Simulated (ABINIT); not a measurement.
**Excitons of Cs2InAgCl6 (Fm-3m): kernels and approximations**

Aim: the absorption spectrum of Cs2InAgCl6 (Fm-3m) with electron-hole interaction, and what each part of the kernel does.

Method: PBEsol and many-body steps on it, plane waves, in ABINIT 10.8.3.

Report form: the programs' logs are mostly left out.

## (1) The starting structure

The structure is cubic, space group Fm-3m (No. 225). The conventional cell has a = 10.469 Å, b = 10.469 Å, c = 10.469 Å, α = 90.00°, β = 90.00°, γ = 90.00°. Nearest to Cs lie 12 Cl at 3.70 Å. Nearest to In lie 6 Cl at 2.51 Å. Nearest to Ag lie 6 Cl at 2.72 Å. Cl has 1 In at 2.51 Å and 1 Ag at 2.72 Å and 4 Cs at 3.70 Å nearest. Farther neighbours and most contacts between anions are not listed.

Coordinates:

```cif
data_structure
_symmetry_space_group_name_H-M 'Fm-3m'
_symmetry_Int_Tables_number 225
_cell_length_a 10.4690
_cell_length_b 10.4690
_cell_length_c 10.4690
_cell_angle_alpha 90.000
_cell_angle_beta 90.000
_cell_angle_gamma 90.000
_cell_volume 1147.40
loop_
_atom_site_label
_atom_site_type_symbol
_atom_site_symmetry_multiplicity
_atom_site_Wyckoff_symbol
_atom_site_fract_x
_atom_site_fract_y
_atom_site_fract_z
_atom_site_occupancy
Cs1 Cs 8 c 0.25000 0.75000 0.75000 1
In1 In 4 a 0.00000 0.00000 0.00000 1
Ag1 Ag 4 b 0.50000 0.00000 0.00000 1
Cl1 Cl 24 e 0.23979 0.00000 0.00000 1
```

The cell and positions come from the Crystallography Open Database and are kept as given unless a step says otherwise. Spin-orbit coupling is left out unless a step names it.

## (2) Empty states on the mesh, 2×2×2 mesh, 208 bands

This step: ABINIT 10.8.3; DFT, PBEsol, plane waves, norm-conserving pseudopotentials.

The sums over transitions need many empty states on a uniform mesh; this step solves for them.

File run.abi:

```
acell 3*1.0 Angstrom
rprim 
  0.000000000000 5.234500000000 5.234500000000
  5.234500000000 0.000000000000 5.234500000000
  5.234500000000 5.234500000000 0.000000000000
ntypat 4
znucl 55 49 47 17
natom 10
typat 1 1 2 3 4 4 4 4 4 4
xred 
  0.250000000000 0.250000000000 0.250000000000
  0.750000000000 0.750000000000 0.750000000000
  0.000000000000 0.000000000000 0.000000000000
  0.500000000000 0.500000000000 0.500000000000
  0.760210000000 0.239790000000 0.239790000000
  0.239790000000 0.760210000000 0.239790000000
  0.239790000000 0.760210000000 0.760210000000
  0.760210000000 0.239790000000 0.760210000000
  0.239790000000 0.239790000000 0.760210000000
  0.760210000000 0.760210000000 0.239790000000
pp_dirpath "pseudos"
pseudos "Cs.upf, In.upf, Ag.upf, Cl.upf"
ecut 39
ngkpt 2 2 2
nshiftk 1
shiftk 0 0 0
kptopt 1
chksymbreak 0
iscf -2
irdden 1
istwfk *1
nband 208
nbdbuf 18
tolwfr 1e-09
nstep 60
prtvol 0
indata_prefix "in"
outdata_prefix "out"
tmpdata_prefix "tmp"
```

Started as:

```
$ OMP_NUM_THREADS=1 mpirun -n 3 abinit run.abi > log
```

Wall time 5.4 min (3 MPI ranks of Arm Neoverse V1, shared host); peak memory 0.65 GiB; 16 min of CPU time.

Numbers from this step:

| Item | Value |
| --- | --- |
| gap | 1.045 eV |
| k of the valence top | 0, 0, 0 |
| k of the conduction bottom | 0, 0, 0 |
| least direct gap | 1.045 eV |
| k points computed | 3 |
| lowest point of the top converged band, above the valence top | 30.51 eV |

On this mesh the gap is 1.045 eV.

The density comes from a self-consistent run that is not shown.

## (3) Screening, 2×2×2 mesh, 190 bands, screening to 98 eV

The RPA dielectric matrix is built and inverted for each q.

This step: RPA screening on PBEsol, plane waves, norm-conserving pseudopotentials.

Changes to run.abi since step 2:

```diff
@@ -28,10 +28,11 @@
 chksymbreak 0
-iscf -2
-irdden 1
 istwfk *1
-nband 208
-nbdbuf 18
-tolwfr 1e-09
-nstep 60
-prtvol 0
+occopt 1
+irdwfk 1
+optdriver 3
+nband 190
+ecuteps 3.6
+inclvkb 2
+awtr 1
+symchi 1
 indata_prefix "in"
```

Started as:

```
$ OMP_NUM_THREADS=1 mpirun -n 4 abinit run.abi > log
```

Wall time 4.5 min (4 MPI ranks); peak memory 5.2 GiB; 18 min of CPU time.

This step gave:

| Item | Value |
| --- | --- |
| ε∞ with local fields, on this mesh, along the program's q direction | 4.039 |
| the same without local fields | 4.548 |
| plasma frequency | 21.92 eV |
| plane waves in the screening matrix | 609 |

Local fields lower ε∞ by 11 %. On a Γ-centred mesh this coarse the value itself is usually too large, while a short band sum pulls it down.

## (4) Self-energy, 2×2×2 mesh, 190 bands, screening to 98 eV

The self-energy is evaluated for the states that the input lists, and the levels follow from it, in one-shot runs by the linearised quasiparticle equation.

This step: G0W0 on PBEsol, plane waves, norm-conserving pseudopotentials.

Changes to run.abi since step 3:

```diff
@@ -31,8 +31,15 @@
 irdwfk 1
-optdriver 3
+optdriver 4
 nband 190
+gwcalctyp 0
+ecutsigx 39
+symsigma 1
+nkptgw 1
+kptgw 
+  0.0000000000 0.0000000000 0.0000000000
+bdgw 
+  49 52
 ecuteps 3.6
-inclvkb 2
-awtr 1
-symchi 1
+irdscr 1
+ppmodel 1
 indata_prefix "in"
```

Run time: 20 s. Hardware: 4 MPI ranks; peak memory 2.7 GiB.

This step gave:

- G0W0 gap on the points computed: 3.115 eV
- starting gap on the mesh: 1.045 eV
- k of the valence top: 0, 0, 0
- k of the conduction bottom: 0, 0, 0
- least direct G0W0 gap on the computed points: 3.115 eV

The gap on the mesh goes from 1.04 eV to 3.12 eV, a correction of +2.07 eV.

The gap opens by 2.070 eV; the next steps shift the empty bands rigidly by 2.070 eV.

## (5) Excitons

Optical absorption needs the electron-hole interaction, solved here in a basis of vertical transitions on the mesh.

This step: Bethe-Salpeter equation on PBEsol with a scissors shift, plane waves, norm-conserving pseudopotentials.

Changes to run.abi since step 4:

```diff
@@ -31,15 +31,17 @@
 irdwfk 1
-optdriver 4
-nband 190
-gwcalctyp 0
-ecutsigx 39
-symsigma 1
-nkptgw 1
-kptgw 
-  0.0000000000 0.0000000000 0.0000000000
-bdgw 
-  49 52
+optdriver 99
+bs_calctype 1
+mbpt_sciss 2.070 eV
+bs_loband 29
+nband 57
+bs_exchange_term 1
+bs_coulomb_term 11
+bs_coupling 0
+bs_algorithm 1
+bs_freq_mesh 0 9 0.05 eV
+zcut 0.15 eV
 ecuteps 3.6
+ecutwfn 19.5
+inclvkb 2
 irdscr 1
-ppmodel 1
 indata_prefix "in"
```

It took 4 min on 4 MPI ranks; peak memory 1.4 GiB; 16 min of CPU time.

Numbers from this step:

| Property | Result |
| --- | --- |
| direct gap of the transition levels | 3.115 eV |
| transitions in the window | 1232 |
| first strong exciton (over a fiftieth of the strongest listed) | 3.690 eV |
| lowest state | 2.358 eV |
| binding of the lowest state below the direct gap | 0.7568 eV |
| Coulomb term of one mesh cell | 0.7676 eV |

The binding is 0.99 times the screened Coulomb term of one mesh cell (0.77 eV), so it is not shown settled.

The lowest state lies at 2.358 eV, 0.757 eV under the direct gap.

Lines within 3 meV are set at the lowest of them, and the highest group, which the list may cut short, is left out. Exciton lines, with heights relative to the strongest:

| position (eV) | lines merged | oscillator strength, relative |
| --- | --- | --- |
| 2.358 | 2 | 0.0 |
| 3.348 | 3 | 0.1 |
| 3.690 | 3 | 100 |
| 3.816 | 3 | 0.2 |
| 3.979 | 3 | 0.0 |
| 4.763 | 1 | 54 |

The ε₂ has structure finer than the step of the table below, so its rows give means over 0.25 eV, whole bins alone (the curve runs from 0 to 9 eV). Peaks (eV: height): BSE 3.700: 4.37, 4.750: 6.89, 6.150: 4.79, 7.450: 3.86; no electron-hole interaction 4.350: 3.02, 5.550: 6.58, 6.950: 3.24, 8.450: 4.27; Kohn-Sham, no shift 2.300: 3.05, 3.450: 6.42, 4.900: 3.22, 6.350: 4.28, 7.800: 3.84, 8.750: 2.94.

Mean over the three Cartesian directions of q; broadening 0.15 eV; transition window only. Limits: finite bands, cutoff and mesh; d shell near the gap, gap tends to lie low; no spin-orbit coupling; coarse k mesh; exciton not shown settled in the k mesh. Table of ε₂ by photon energy; means over each step:

| photon energy (eV) | BSE | no electron-hole interaction | Kohn-Sham, no shift |
| --- | --- | --- | --- |
| 0.25 | 0.00474 | 0.00266 | 0.0116 |
| 0.50 | 0.00968 | 0.00538 | 0.0243 |
| 0.75 | 0.0150 | 0.00825 | 0.0396 |
| 1.00 | 0.0209 | 0.0113 | 0.0601 |
| 1.25 | 0.0277 | 0.0147 | 0.0912 |
| 1.50 | 0.0361 | 0.0185 | 0.147 |
| 1.75 | 0.0466 | 0.0230 | 0.276 |
| 2.00 | 0.0605 | 0.0283 | 0.755 |
| 2.25 | 0.0802 | 0.0349 | 2.41 |
| 2.50 | 0.110 | 0.0433 | 1.37 |
| 2.75 | 0.162 | 0.0547 | 0.630 |
| 3.00 | 0.268 | 0.0709 | 0.819 |
| 3.25 | 0.569 | 0.0962 | 2.44 |
| 3.50 | 1.96 | 0.141 | 5.35 |
| 3.75 | 3.42 | 0.238 | 1.89 |
| 4.00 | 1.22 | 0.549 | 0.947 |
| 4.25 | 0.927 | 1.97 | 1.04 |
| 4.50 | 2.10 | 1.91 | 1.65 |
| 4.75 | 5.71 | 0.706 | 2.73 |
| 5.00 | 2.53 | 0.705 | 3.08 |
| 5.25 | 1.10 | 1.67 | 2.09 |
| 5.50 | 1.49 | 5.23 | 1.22 |
| 5.75 | 1.71 | 2.75 | 2.07 |
| 6.00 | 3.45 | 1.02 | 3.06 |
| 6.25 | 3.60 | 1.01 | 3.45 |
| 6.50 | 2.28 | 1.34 | 3.00 |
| 6.75 | 1.26 | 2.49 | 2.28 |
| 7.00 | 1.56 | 3.08 | 2.49 |
| 7.25 | 2.64 | 2.55 | 2.32 |
| 7.50 | 3.50 | 1.25 | 2.04 |
| 7.75 | 2.94 | 1.76 | 3.35 |
| 8.00 | 1.80 | 2.90 | 2.63 |
| 8.25 | 1.98 | 3.16 | 1.57 |
| 8.50 | 2.16 | 3.53 | 1.71 |
| 8.75 | 2.19 | 2.22 | 2.72 |

## (6) Triplet (no exchange term)

Changes to run.abi since step 5:

```diff
@@ -34,5 +34,5 @@
 mbpt_sciss 2.070 eV
-bs_loband 29
-nband 57
-bs_exchange_term 1
+bs_loband 32
+nband 52
+bs_exchange_term 0
 bs_coulomb_term 11
@@ -40,3 +40,3 @@
 bs_algorithm 1
-bs_freq_mesh 0 9 0.05 eV
+bs_freq_mesh 0 7 0.05 eV
 zcut 0.15 eV
```

Elapsed: 47 s, on 4 MPI ranks; peak memory 1.5 GiB.

The lowest triplet lies at 2.334 eV; without spin-orbit coupling triplets are dark, so no spectrum is read.

## (7) Beyond Tamm-Dancoff

Changes to run.abi since step 6:

```diff
@@ -36,5 +36,5 @@
 nband 52
-bs_exchange_term 0
+bs_exchange_term 1
 bs_coulomb_term 11
-bs_coupling 0
+bs_coupling 1
 bs_algorithm 1
```

Elapsed: 60 s, on 4 MPI ranks; peak memory 1.5 GiB.

This step gave:

```yaml
direct_gap_of_the_transition_levels: 3.115 eV
transitions_in_the_window: 304
lowest_state: 2.36 eV
binding_of_the_lowest_state_below_the_direct_gap: 0.7550 eV
coulomb_term_of_one_mesh_cell: 0.7676 eV
```

The binding is 0.98 times the screened Coulomb term of one mesh cell (0.77 eV), so it is not shown settled.

The lowest state lies at 2.360 eV, 0.755 eV under the direct gap.

The ε₂ has structure finer than the step of the table below, so its rows give means over 0.2 eV, whole bins alone (the curve runs from 0 to 6.95 eV). Peaks (eV: height): BSE 3.70: 3.95, 4.80: 5.79, 6.20: 2.09; no electron-hole interaction 4.35: 2.99, 5.55: 6.51; Kohn-Sham, no shift 2.30: 3.03, 3.45: 6.36, 4.90: 2.31, 5.95: 1.84.

Mean over the three Cartesian directions of q; broadening 0.15 eV; transition window only. Limits: finite bands, cutoff and mesh; d shell near the gap, gap tends to lie low; no spin-orbit coupling; coarse k mesh; exciton not shown settled in the k mesh. ε₂ against photon energy; means over each step:

| photon energy (eV) | BSE | no electron-hole interaction | Kohn-Sham, no shift |
| --- | --- | --- | --- |
| 0.2 | 0.00269 | 0.00160 | 0.00791 |
| 0.4 | 0.00543 | 0.00320 | 0.0164 |
| 0.6 | 0.00835 | 0.00490 | 0.0260 |
| 0.8 | 0.0115 | 0.00667 | 0.0378 |
| 1.0 | 0.0150 | 0.00860 | 0.0532 |
| 1.2 | 0.0190 | 0.0107 | 0.0751 |
| 1.4 | 0.0237 | 0.0130 | 0.109 |
| 1.6 | 0.0294 | 0.0156 | 0.170 |
| 1.8 | 0.0365 | 0.0187 | 0.304 |
| 2.0 | 0.0456 | 0.0223 | 0.705 |
| 2.2 | 0.0579 | 0.0266 | 2.14 |
| 2.4 | 0.0751 | 0.0320 | 2.14 |
| 2.6 | 0.101 | 0.0388 | 0.820 |
| 2.8 | 0.143 | 0.0478 | 0.575 |
| 3.0 | 0.221 | 0.0601 | 0.763 |
| 3.2 | 0.396 | 0.0779 | 1.72 |
| 3.4 | 0.934 | 0.106 | 5.03 |
| 3.6 | 2.83 | 0.154 | 4.02 |
| 3.8 | 2.73 | 0.251 | 1.35 |
| 4.0 | 1.03 | 0.511 | 0.789 |
| 4.2 | 0.713 | 1.49 | 0.790 |
| 4.4 | 1.01 | 2.61 | 0.658 |
| 4.6 | 2.68 | 1.11 | 0.903 |
| 4.8 | 5.11 | 0.605 | 1.89 |
| 5.0 | 2.14 | 0.654 | 1.74 |
| 5.2 | 0.863 | 1.22 | 0.827 |
| 5.4 | 0.683 | 3.66 | 0.561 |
| 5.6 | 0.883 | 5.31 | 0.903 |
| 5.8 | 0.702 | 1.91 | 1.59 |
| 6.0 | 1.09 | 0.875 | 1.61 |
| 6.2 | 1.86 | 0.800 | 1.02 |
| 6.4 | 0.967 | 0.693 | 0.798 |
| 6.6 | 0.548 | 0.758 | 0.329 |
| 6.8 | 0.509 | 1.47 | 0.180 |

## (8) Model screening

Changes to run.abi since step 7:

```diff
@@ -34,9 +34,9 @@
 mbpt_sciss 2.070 eV
-bs_loband 32
-nband 52
+bs_loband 29
+nband 57
 bs_exchange_term 1
-bs_coulomb_term 11
-bs_coupling 1
-bs_algorithm 1
-bs_freq_mesh 0 7 0.05 eV
+bs_coulomb_term 21
+bs_coupling 0
+bs_algorithm 2
+bs_freq_mesh 0 9 0.05 eV
 zcut 0.15 eV
@@ -45,3 +45,6 @@
 inclvkb 2
-irdscr 1
+mdf_epsinf 4.04
+irdden 1
+bs_haydock_niter 300
+bs_haydock_tol -0.02 0
 indata_prefix "in"
```

The job ended after 3.9 min (4 MPI ranks; peak memory 1.5 GiB; 16 min of CPU time).

Numbers from this step:

| Quantity | Value |
| --- | --- |
| direct gap of the transition levels | 3.115 eV |
| transitions in the window | 1232 |
| Coulomb term of one mesh cell | 0.7676 eV |

The ε₂ has structure finer than the step of the table below, so its rows give means over 0.25 eV, whole bins alone (the curve runs from 0 to 9 eV). Peaks (eV: height): BSE 3.700: 3.99, 4.800: 6.94, 6.150: 4.53, 7.450: 3.55; no electron-hole interaction 4.350: 3.02, 5.550: 6.58, 6.950: 3.24, 8.450: 4.27; Kohn-Sham, no shift 2.300: 3.05, 3.450: 6.42, 4.900: 3.22, 6.350: 4.28, 7.800: 3.84, 8.750: 2.94.

Mean over the three Cartesian directions of q; broadening 0.15 eV; transition window only. Limits: finite bands, cutoff and mesh; d shell near the gap, gap tends to lie low; no spin-orbit coupling; coarse k mesh; exciton not shown settled in the k mesh. ε₂ against photon energy; means over each step:

| photon energy (eV) | BSE | no electron-hole interaction | Kohn-Sham, no shift |
| --- | --- | --- | --- |
| 0.25 | 0.00447 | 0.00266 | 0.0116 |
| 0.50 | 0.00912 | 0.00538 | 0.0243 |
| 0.75 | 0.0141 | 0.00825 | 0.0396 |
| 1.00 | 0.0196 | 0.0113 | 0.0601 |
| 1.25 | 0.0261 | 0.0147 | 0.0912 |
| 1.50 | 0.0338 | 0.0185 | 0.147 |
| 1.75 | 0.0434 | 0.0230 | 0.276 |
| 2.00 | 0.0561 | 0.0283 | 0.755 |
| 2.25 | 0.0740 | 0.0349 | 2.41 |
| 2.50 | 0.101 | 0.0433 | 1.37 |
| 2.75 | 0.146 | 0.0547 | 0.630 |
| 3.00 | 0.238 | 0.0709 | 0.819 |
| 3.25 | 0.486 | 0.0962 | 2.44 |
| 3.50 | 1.61 | 0.141 | 5.35 |
| 3.75 | 3.23 | 0.238 | 1.89 |
| 4.00 | 1.20 | 0.549 | 0.947 |
| 4.25 | 0.830 | 1.97 | 1.04 |
| 4.50 | 1.65 | 1.91 | 1.65 |
| 4.75 | 5.36 | 0.706 | 2.73 |
| 5.00 | 3.26 | 0.705 | 3.08 |
| 5.25 | 1.15 | 1.67 | 2.09 |
| 5.50 | 1.27 | 5.23 | 1.22 |
| 5.75 | 1.63 | 2.75 | 2.07 |
| 6.00 | 3.03 | 1.02 | 3.06 |
| 6.25 | 3.74 | 1.01 | 3.45 |
| 6.50 | 2.46 | 1.34 | 3.00 |
| 6.75 | 1.31 | 2.49 | 2.28 |
| 7.00 | 1.47 | 3.08 | 2.49 |
| 7.25 | 2.59 | 2.55 | 2.32 |
| 7.50 | 3.28 | 1.25 | 2.04 |
| 7.75 | 3.00 | 1.76 | 3.35 |
| 8.00 | 1.78 | 2.90 | 2.63 |
| 8.25 | 1.94 | 3.16 | 1.57 |
| 8.50 | 2.11 | 3.53 | 1.71 |
| 8.75 | 2.21 | 2.22 | 2.72 |

## (9) The runs together

Times are wall times on 4 MPI ranks of Arm Neoverse V1, shared host, good to a factor of about two.

| run | mesh | transitions | broadening (eV) | direct gap (eV) | lowest state (eV) | binding (eV) | mesh cell's term (eV) | tallest peak (eV) | height | time |
| --- | --- | --- | --- | --- | --- | --- | --- | --- | --- | --- |
| excitons | 2×2×2 | 1232 | 0.15 | 3.115 | 2.358 | 0.757 | 0.768 | 4.75 | 6.89 | 4 min |
| triplet (no exchange term) | 2×2×2 | 304 | 0.15 | 3.115 | 2.334 | 0.781 | 0.768 | - | - | 47 s |
| beyond Tamm-Dancoff | 2×2×2 | 304 | 0.15 | 3.115 | 2.360 | 0.755 | 0.768 | 4.80 | 5.79 | 60 s |
| model screening | 2×2×2 | 1232 | 0.15 | 3.115 | - | - | 0.768 | 4.80 | 6.94 | 3.9 min |

## (10) Summary of results

```json
{
  "excitons": "lowest state 2.358 eV (not settled in the k mesh)",
  "triplet (no exchange term)": "lowest state 2.334 eV (not settled in the k mesh)",
  "beyond Tamm-Dancoff": "lowest state 2.360 eV (not settled in the k mesh)",
  "model screening": "tallest peak 4.8 eV"
}
```

What this shows: On the 2×2×2 mesh the lowest exciton lies at 2.358 eV, 0.757 eV below the direct gap; one cell of the mesh carries a screened Coulomb term of 0.77 eV, so this binding is not shown settled. That state is dark or weak; the first strong one lies at 3.690 eV. Bindings below are those of the lowest state. Triplet (no exchange term), against «excitons (2×2×2)»: the lowest state moves by −0.025 eV (keys changed: bs_loband, nband, bs_exchange_term and bs_freq_mesh). Triplets are dark. Beyond Tamm-Dancoff, against «excitons (2×2×2)»: the lowest state stays within 0.01 eV (keys changed: bs_loband, nband, bs_coupling and bs_freq_mesh). Model screening, against «excitons (2×2×2)»: the tallest peak goes from 4.75 eV to 4.80 eV (keys changed: bs_coulomb_term, bs_algorithm, irdscr, mdf_epsinf, irdden, bs_haydock_niter and bs_haydock_tol). For «beyond Tamm-Dancoff» the program prints the energy to 0.01 eV alone, so further digits and smaller shifts mean nothing. A rigid shift treats all transitions alike. In the G0W0 table the openings from the upper filled bands to the empty bands at the same k run from +1.51 to +2.07 eV (median +1.79), where the shift is +2.07 eV, so peaks stand off by such differences. Lines within a few meV of each other can be one level split by numerical noise, or distinct levels. Screening is static and electronic alone, and only transitions inside the band window count. The 2×2×2 mesh is coarse for this cell, which bears on the long-range parts of exchange and screening. A d shell, filled or nearly so, lies near the gap. One-shot GW converges very slowly in bands there, not always from below, and on a semilocal start the gap tends to come out low; starts rich in exact exchange can overshoot instead. The many-body steps are scalar-relativistic: spin-orbit coupling is not in them.

[Paths, hosts, dates, memory and timing lines, banners, echoed tables and standing remarks are left out of the program output.]

[Logs are printed without paths, hosts, clocks, repeated set-up lines and the standing remarks that a program may print on its own settings, such as how far it seeks lower states.]

[Runs of the session that timed out or met a known fault of the program may be left out.]

[Hosts, paths, dates, database ids (printed as entryN), source tags and the programs' standing remarks are cut or masked in the printed files.]

[G0W0 gaps are taken among the corrected bands and points alone; a level outside them can change the order at an edge.]

[Where the unnamed code stands beside ABINIT at settings called matched, ABINIT's density can come from a denser mesh and the files from another edition; pairs whose starting gaps differed by over 0.03 eV were left out, so agreement reads better than it is.]
